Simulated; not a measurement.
# Convergence of a linear-scaling basis for In2Si2O7 with scattered vacancies (77 atoms), part 3 of 4

Wanted: errors and times of a linear-scaling basis for In2Si2O7 with scattered vacancies (77 atoms). A setting counts as converged where the r.m.s. difference of forces stays under 1 % of the r.m.s. force.

Kohn-Sham DFT, PBE, PAW (set soft_2), plane waves.

The cell: 14 In, 14 Si and 49 O. The main run has no spin polarisation.

So far. Step 7 (Support functions medium, spacing 0.238 Å (grid laid …): The session had allowed this step about 6.7 min.

## 8. Support functions medium, spacing 0.211 Å (grid laid 0.196 Å)

Level of this step: Kohn-Sham DFT, PBE, PAW (set soft_2), localised support functions (medium).

The grid spacing sets how fine a wave the support functions can hold. The typed value is an upper bound: the grid laid has 72×48×48 points, 0.196 Å apart at most. Besides, the program derives a nominal cutoff of 464 eV for this run, against the reference's 420.

The input, input.yaml:

```yaml
crystal:
  lattice:
    - [13.252, 0.0, 0.0]
    - [0.0, 8.604, 0.0]
    - [-2.10808, 0.0, 9.17493]
  atoms:
    [... the 77 atom lines of step 2 ...]
kpoints:
  mp_grid: { grid: [1, 2, 2] }
hamiltonian:
  xc: pbe
scf:
  occupations: { method: gaussian, width: 0.05 }
  eigensolver: { kind: { support_functions: { accuracy: medium, spacing: 0.211 } } }
  max_iter: 150
output:
  forces: true
```

Run with:

```bash
$ dft run input.yaml --threads 4 --pin off --max-ram 8192MiB --backend cpu --events-out ev --progress --plain --runs-dir out
```

Numbers of over 12 decimals in the logs are rounded to 6 here.

The log of the run:

```text
Warning: scf.eigensolver.kind.support_functions: disabling space-group detection — the functions' gradient is summed over unrotated k-points, so no spatial operation reduces the k-mesh or symmetrises the density; time reversal is kept, so that k and −k are solved as one point where they differ and the mesh holds both, and exact exchange and, on two spinor components, a DFT+U term hold to it where the run has them: [...]
Warning: basis.ecutwfc = 464 eV, auto-derived: no grid that the accuracy of the support functions lays serves the files at the lower one that their records recommend; a deck with other species or settings can derive another value
settings of this run that can trade accuracy for cost: scf.eigensolver.kind.support_functions [...]
Engine: dft, aarch64-unknown-linux-gnu
Pseudopotentials: kind: paw
Pseudopotential: In, paw, valence charge 13, recommended cutoff 420 eV (normal), In.paw
Pseudopotential: Si, paw, valence charge 4, recommended cutoff 420 eV (normal), Si.paw
Pseudopotential: O, paw, valence charge 6, recommended cutoff 420 eV (normal), O.paw
Functional definition: PBE
  parameter kappa = 0.804
  parameter beta = 0.066725
  exchange = pbe_x(kappa = kappa, mu = beta*pi^2/3)
  correlation = pbe_c(beta = beta)
Crystal: 77 atoms, lattice volume = 1046.127 Å³
Basis set: ecut = 464 eV, 23751 PW (Γ), exchange–correlation on 192×128×144 points (8 copies of the dense FFT grid, shifted against one another)
Bands: 320, of which v1, the nominal top of the filled ones, is band 266 counted from 1 (265 counted from 0)
Symmetry: 1 space group operations
k-points: 4
Non-local potential: In, projectors of the file, l = 0: 2, l = 1: 2, l = 2: 2, l = 3: 2
Non-local potential: Si, projectors of the file, l = 0: 2, l = 1: 2, l = 2: 2
Non-local potential: O, projectors of the file, l = 0: 2, l = 1: 2, l = 2: 1
PAW form: soft (Blöchl's): semilocal exchange-correlation on the pseudo side does not see the compensation charge
PAW one-centre angular grid: In, 590 points (default); XC on 64 Gauss nodes
PAW one-centre angular grid: Si, 110 points (default); XC on 64 Gauss nodes
PAW one-centre angular grid: O, 110 points (default); XC on 64 Gauss nodes
Initial density: superposition of atomic densities (chi_scale 0.1, normalization cell, long waves kept (reshape's long-wave potential 0.91 eV rms))
Initial wavefunctions: pseudopotential atomic-orbital guess
Eigensolver: Support functions (medium, 72×48×48 points, laid for a spacing of at most 0.211000 Å, radius 3.669294 Å, up to 3.669875 Å in less dense regions, 2 species' potentials softened for the grid, 3 wholly corrected for its errors in the mean over positions, 3 with the egg-box correction, energy correction by stochastic trace)
Functional: x = pbe(κ = 0.804, μ = 0.219515), c = pbe(β = 0.066725)
SCF iter   1: F=—  HF=-115061.078508 eV  |F-HF|=—  |Δ(HF+E_count)|=         —  Δρ=1.44e-1  dr2=3.75e2  ethr=1.00e-1
preconditioner: auto → Kerker (q_TF=auto, 2.438 Å⁻¹)  [metal: Δε(μ)=0.031 eV  Ē_g=16.076 eV  σ=0.050 eV  W_gap=0.34  n_scr=262 (ndim 8)  ℏωp=26.5 eV  f_vac=0.024  D(μ)=15.09/eV (n_scr^D=74)]
SCF iter   2: F=—  HF=-115161.513528 eV  |F-HF|=—  |Δ(HF+E_count)|=    1.00e2  Δρ=1.96e-1  dr2=3.90e2  ethr=7.05e-2
SCF iter   3: F=—  HF=-115084.152872 eV  |F-HF|=—  |Δ(HF+E_count)|=         —  Δρ=1.45e-1  dr2=2.67e2  ethr=7.05e-2  κ⁻¹=1.0e0(r=1)
preconditioner: auto → Resta (q_TF=auto, 2.438 Å⁻¹)  ε∞=12.9  [insulator: Δε(μ)=0.130 eV  Ē_g=15.318 eV  σ=0.050 eV  W_gap=0.93  n_scr=262 (ndim 8)  ℏωp=26.4 eV  f_vac=0.016  D(μ)=3.42/eV (n_scr^D=8)  ε∞_Penn≈4.0]
SCF iter   4: F=—  HF=-115037.854145 eV  |F-HF|=—  |Δ(HF+E_count)|=    4.63e1  Δρ=1.11e-1  dr2=2.55e2  ethr=5.03e-2  κ⁻¹=4.3e-1(r=2)
SCF iter   5: F=—  HF=-115022.226318 eV  |F-HF|=—  |Δ(HF+E_count)|=    1.56e1  Δρ=6.87e-2  dr2=8.36e1  ethr=4.79e-2  κ⁻¹=3.1e-1(r=3)
SCF iter   6: F=—  HF=-115082.191157 eV  |F-HF|=—  |Δ(HF+E_count)|=    6.00e1  Δρ=7.92e-2  dr2=7.86e1  ethr=1.57e-2  κ⁻¹=3.1e-1(r=3)
SCF iter   7: F=—  HF=-115118.099061 eV  |F-HF|=—  |Δ(HF+E_count)|=    3.59e1  Δρ=1.59e-1  dr2=4.50e2  ethr=1.48e-2  κ⁻¹=2.0e-2(r=4)
SCF iter   8: F=—  HF=-115089.212185 eV  |F-HF|=—  |Δ(HF+E_count)|=    2.89e1  Δρ=9.57e-2  dr2=1.71e2  ethr=1.48e-2  κ⁻¹=3.1e-2(r=5)
SCF iter   9: F=—  HF=-115081.168404 eV  |F-HF|=—  |Δ(HF+E_count)|=    8.04e0  Δρ=6.40e-2  dr2=7.43e1  ethr=1.48e-2  κ⁻¹=6.4e-3(r=6)
SCF iter  10: F=—  HF=-115079.896880 eV  |F-HF|=—  |Δ(HF+E_count)|=    1.27e0  Δρ=5.01e-2  dr2=5.86e1  ethr=1.40e-2  κ⁻¹=3.9e-3(r=7)
[...]
SCF iter  21: F=—  HF=-115077.579162 eV  |F-HF|=—  |Δ(HF+E_count)|=   2.28e-3  Δρ=8.82e-3  dr2=1.23e0  ethr=2.28e-4  κ⁻¹=1.3e-2(r=7)
[...]
SCF iter  27: F=—  HF=-115077.555959 eV  |F-HF|=—  |Δ(HF+E_count)|=   4.26e-2  Δρ=3.35e-3  dr2=2.22e-1  ethr=7.43e-5  κ⁻¹=3.1e-2(r=7)
SCF iter  28: F=—  HF=-115077.565152 eV  |F-HF|=—  |Δ(HF+E_count)|=   9.19e-3  Δρ=5.10e-3  dr2=4.17e-1  ethr=4.17e-5  κ⁻¹=1.6e-2(r=7)
SCF iter  29: F=—  HF=-115077.557445 eV  |F-HF|=—  |Δ(HF+E_count)|=   7.71e-3  Δρ=3.54e-3  dr2=2.04e-1  ethr=4.17e-5  κ⁻¹=1.6e-2(r=7)
SCF iter  30: F=—  HF=-115077.559138 eV  |F-HF|=—  |Δ(HF+E_count)|=   1.69e-3  Δρ=3.82e-3  dr2=2.77e-1  ethr=3.83e-5  κ⁻¹=1.2e-2(r=7)
```

Run time: 3.7 min. Hardware: 4 threads of Arm Neoverse V2, shared host; peak memory 3 GiB.

Residual by cycle:

cycle, log10 residual and a bar from the least value:
```
        1        2.6 ##############################
        4        2.4 ############################
        6        1.9 ########################
        9        1.9 #######################
       12        1.3 ###################
       14        0.6 ############
       17        0.8 ##############
       19        0.3 #########
       22        0.5 ###########
       25        0.6 ############
       27       -0.7 
       30       -0.6 #
```

The run was cut off at its time limit.

After 30 cycles the residual stands at 0.28.

The session had allowed this step about 3.7 min.

Runs without a result: support functions medium, spacing 0.33 Å (grid laid 0.314 Å) (cut at the time limit); support functions medium, spacing 0.275 Å (grid laid 0.261 Å) (cut at the time limit); support functions medium, spacing 0.238 Å (grid laid 0.221 Å) (cut at the time limit); support functions medium, spacing 0.211 Å (grid laid 0.196 Å) (cut at the time limit).

## 9. The ladder side by side

Each row is set against the plane-wave reference (Kohn-Sham DFT, PBE, PAW (set soft_2), plane waves; r.m.s. force component 1.11 eV/Å). Energies are set beside the reference only for runs with its functional, potentials and electron count. Times are for 4 threads of Arm Neoverse V2, shared host. The reference's time includes the DOS, the stress and grids, which some other runs skip.

```
                     run  Δ force, r.m.s. (meV/Å)  share of r.m.s. force (%)  Δ energy (meV/atom)  cycles    time  host memory (GiB)
               reference                        -                          -                    -      24    98 s                6.1
support functions medium                     1.11                      0.100                -5.55      76  10 min                3.6
   support functions low                     1.13                      0.102                -5.51      77  11 min                3.8
```

## 10. What the reference run shows

With the settings judged, the reference run is read for its physics.

Neighbours are counted within 2.68 Å (O-In), 2.08 Å (O-Si).

Length of the force by element and coordination:

```
element  coordination  atoms  mean length of the force (eV/Å)  spread  least   most
     In           all     14                             1.82   0.598  0.950   2.71
     In             4      2                             2.30   0.171   2.13   2.48
     In             5      6                             1.82   0.404  0.950   2.18
     In             6      6                             1.65   0.746  0.951   2.71
      O           all     49                             1.34   0.734  0.282   3.66
      O             1      4                            0.702   0.207  0.498  0.991
      O             2     16                             1.64   0.914  0.418   3.66
      O             3     29                             1.26   0.575  0.282   2.34
     Si           all     14                             2.61    1.31   1.04   6.01
     Si             2      1                             1.04       0   1.04   1.04
     Si             3      5                             2.72    1.66   1.49   6.01
     Si             4      8                             2.73   0.983   1.41   4.86
```

Löwdin charges by element and coordination (they lack the spilled electrons, 0.050 e an atom on average):

```
element  coordination  atoms  mean charge (e)  spread   least    most
     In           all     14             1.15   0.121   0.818    1.27
     In             4      2            0.894  0.0761   0.818    0.97
     In             5      6             1.14  0.0324    1.10    1.19
     In             6      6             1.24   0.021    1.20    1.27
      O           all     49           -0.698   0.125  -0.797  -0.213
      O             1      4            -0.37   0.133  -0.577  -0.213
      O             2     16           -0.686   0.104  -0.797  -0.468
      O             3     29           -0.749  0.0215  -0.780  -0.704
     Si           all     14             1.57   0.184    1.10    1.72
     Si             2      1             1.10       0    1.10    1.10
     Si             3      5             1.47   0.128    1.30    1.64
     Si             4      8             1.69  0.0207    1.67    1.72
```

Density of states as counts of states in windows of 1 eV (from the Fermi level), total and the larger projections:

```
from (eV)  to (eV)  total   O p  Si p  In s  In d
      -14      -13   89.1   2.1   0.3   0.0  84.9
      -13      -12   30.8   0.7   0.1   0.0  28.6
      -12      -11    0.0   0.0   0.0   0.0   0.0
      -11      -10    0.1   0.1   0.0   0.0   0.0
      -10       -9    7.9   5.2   0.4   0.1   0.1
       -9       -8    6.0   3.9   0.2   0.3   0.2
       -8       -7   17.4  11.5   1.1   2.2   0.3
       -7       -6   21.7  15.1   1.7   2.2   0.3
       -6       -5   32.8  24.5   3.3   1.0   0.4
       -5       -4   38.9  30.9   2.6   0.9   0.4
       -4       -3   48.6  41.8   1.7   0.7   0.5
       -3       -2   47.1  42.5   0.9   0.5   0.5
       -2       -1   37.9  34.2   0.8   0.4   0.2
       -1        0   36.5  32.2   1.2   0.5   0.2
        0        1   11.1   7.3   1.6   0.3   0.0
        1        2    2.0   0.6   0.6   0.2   0.0
        2        3    8.3   2.0   1.1   3.1   0.0
        3        4   10.5   2.5   1.1   4.3   0.0
        4        5   10.6   2.5   1.0   4.2   0.0
```

The curve was stored every 0.10 eV, coarse against its broadening of 0.08 eV, so these counts are rough.

Between -21 and -14 eV lie 118 more states.

The levels nearest the highest filled one (over half full), pooled over k-points and spins:

```
level less the highest filled one (eV)  occupation
                               -0.0395        1.87
                               -0.0306        1.79
                               -0.0244        1.72
                               -0.0185        1.64
                               -0.0027        1.36
                                     0        1.31
                                0.0169       0.936
                                0.0211       0.842
                                0.0574        0.22
                                0.0585       0.209
                                 0.067       0.134
                                0.0693       0.118
```

Electrostatic potential energy in the ac plane at fractional y = 0.496, with atoms of Si and O within 0.2 Å of it. With pseudopotentials it is smooth inside the atoms' cores, unlike the true potential.

Ten even steps from '0' (-52 eV) to '9' (12 eV), each cell a mean:
```
9999999999999999999999999999999999999
9999999999999999999999999999999999999
9999877889999999999999876789999999999
9997412588999999999998521378999989999
9985000453488778899987200264368767899
9984001420264225899986200431146213689
9986446622451004899976545742253001689
9998888877740015899622588987773003789
9999999999863358998301699999986457899
9999999999987889998535999999998889999
9999999999999999999889999999999999999
9999999999999999999999999999999999999
9999999999999999999999999999999999999
9999988999999999778999999999999999867
8998766789999995226999876789999997313
9987311589999983027998521379999995114
9984000454488774469996100265468876458
9984002520254225899996201441136313789
9865557732351004899986546752243001689
8423789987740015899632589987772003799
6203899999864368999412699999985347899
7447999999988899999645999999988889999
9899999999999999999999999999999999999
9999999999999999999999999999999999999
```
Columns run along a (13.3 Å; values clipped at the 3rd and 97th percentile), rows up along c (9.4 Å). Atoms in or near the plane, at fractional coordinates: Si at (0.36, 0.20), Si at (0.14, 0.30), O at (0.25, 0.25), O at (0.45, 0.36), O at (0.05, 0.14), Si at (0.36, 0.70), Si at (0.14, 0.79), O at (0.25, 0.75), Si at (0.86, 0.20), Si at (0.64, 0.29), O at (0.75, 0.25), O at (0.94, 0.36), O at (0.56, 0.14), Si at (0.86, 0.71) and more.

Valence density in the ac plane at fractional y = 0.496, with atoms of Si and O within 0.2 Å of it. It is the smooth field of the valence electrons, not physical close to the nuclei.

Ten steps, logarithmic in the rise over the least value, from '0' (0.0 e/Å³) to '9' (7.1 e/Å³), each cell a mean:
```
1111111000000000000000011100000000011
1111222100000000000001122210000000111
1112333221110000000001233222111111111
1123332344432111100012332334443222221
1123212578753333210012211468874333321
1123224799964333211234323589985333321
1123334689853123222456543579874213321
1122223466542233224798743356543223211
1111111223333333225899732122223333211
1111000001123322125787520000112332111
1110000000011111123454210000001111111
1110000000000000112221100000000000111
2111111100000012333210111100000001233
4211222110000024665311222210000013566
5212333222111247997411233221111136898
4223333344432358996322332334443247998
3223213578854457874222211457874346875
2234324689964345532234423579985335543
3566534689863123322466643579975213322
5898633466542222224789743356653222212
7998521223223332125899742123333333213
6886310001123322124787520001112332113
4543100000011211013454210000011211112
2221000000000000001221000000000000011
```
Columns run along a (13.3 Å), rows up along c (9.4 Å). Atoms in or near the plane, at fractional coordinates: Si at (0.36, 0.20), Si at (0.14, 0.30), O at (0.25, 0.25), O at (0.45, 0.36), O at (0.05, 0.14), Si at (0.36, 0.70), Si at (0.14, 0.79), O at (0.25, 0.75), Si at (0.86, 0.20), Si at (0.64, 0.29), O at (0.75, 0.25), O at (0.94, 0.36), O at (0.56, 0.14), Si at (0.86, 0.71) and more.

Mean Löwdin charges: In +1.15, O -0.70, Si +1.57 e (they miss 0.73 % of the electrons, so they add up to more than the cell's charge). Within 0.4 eV of the Fermi level the largest share is O p (84 % of the projected weight).

(Part 3 of 4 ends here.)

[Logs are printed without paths, hosts, clocks, repeated set-up lines and the standing remarks that a program may print on its own settings, such as how far it seeks lower states.]

[Hosts, paths, dates, database ids (printed as entryN), source tags and the programs' standing remarks are cut or masked in the printed files.]
